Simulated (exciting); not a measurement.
Consider MgS (Niningerite), space group Fm-3m.

```
S Mg
1.0
     0.00000    2.60165    2.60165
     2.60165    0.00000    2.60165
     2.60165    2.60165    0.00000
S Mg
1 1
Direct
  0.50000 0.50000 0.50000
  0.00000 0.00000 0.00000
```

Absorber: atom 2, with 6 S at 2.60 Å (octahedral, site symmetry m-3m). Method: exciting, all-electron LAPW+lo, LDA, exchange and screened direct term (singlet BSE), 5×5×5 shifted k points, 15 conduction bands, |G+q| up to 3 bohr⁻¹, full RPA screening with nempty = 35, Lorentzian half width 0.45 eV.

Q: What does the Mg K spectrum look like, and is there a bound core exciton?

Bound core exciton? Undecided on this mesh: the first bright state (over 5 % of the brightest) lies at 0.04 eV from the Kohn–Sham onset; weaker or dark states reach down to -1.34 eV. Maxima (height): 1.1 eV (1.00), 2.9 eV (0.69) and 8.6 eV (0.48).

Energy from the Kohn–Sham onset, core level to the lowest empty state found on the meshes used; Im ε in relative units:

| E (eV) | Im ε |
| --- | --- |
| -3.5 | 0.02 |
| -3.0 | 0.03 |
| -2.5 | 0.03 |
| -2.0 | 0.05 |
| -1.5 | 0.06 |
| -1.0 | 0.09 |
| -0.5 | 0.16 |
| 0.0 | 0.34 |
| 0.5 | 0.71 |
| 1.0 | 1.00 |
| 1.5 | 0.85 |
| 2.0 | 0.65 |
| 2.5 | 0.65 |
| 3.0 | 0.68 |
| 3.5 | 0.57 |
| 4.0 | 0.49 |
| 4.5 | 0.40 |
| 5.0 | 0.35 |
| 5.5 | 0.30 |
| 6.0 | 0.27 |
| 6.5 | 0.25 |
| 7.0 | 0.26 |
| 7.5 | 0.30 |
| 8.0 | 0.39 |
| 8.5 | 0.48 |
| 9.0 | 0.44 |
| 9.5 | 0.37 |
| 10.0 | 0.32 |
| 10.5 | 0.29 |
| 11.0 | 0.28 |
| 11.5 | 0.28 |
| 12.0 | 0.28 |
| 12.5 | 0.26 |
| 13.0 | 0.24 |
| 13.5 | 0.20 |
| 14.0 | 0.19 |
| 14.5 | 0.19 |
| 15.0 | 0.18 |
| 15.5 | 0.18 |
| 16.0 | 0.17 |
| 16.5 | 0.15 |
| 17.0 | 0.14 |
| 17.5 | 0.14 |
| 18.0 | 0.14 |

Binding energies aren't converged on 125 k points. The kernel cutoff is low for a compact core orbital, so the effect of exchange is a lower bound. The zero comes from the shifted mesh, which comes near the band minimum without meeting it. The structure is a published determination, not relaxed.

Measured cost of this study's runs, whether or not they are used above (exciting, LDA, LAPW, MgS, 2 atoms, k-mesh 5×5×5), all on 2 MPI ranks of Arm Neoverse V1, shared host:

| run | empty bands | runs | wall time |
| --- | --- | --- | --- |
| SCF | – | 2 | 9 to 10 s each |
| core-level BSE | 15 | 1 | 16 min |

Each time is that of one step. Some steps read the files of earlier runs, which need not all be listed here.

[Banner, clock and machine lines of the logs are left out without a mark of their own.]

[Logs are printed without paths, hosts, clocks, repeated set-up lines and the standing remarks that a program may print on its own settings, such as how far it seeks lower states.]

[Hosts, paths, dates, database ids (printed as entryN), source tags and the programs' standing remarks are cut or masked in the printed files.]
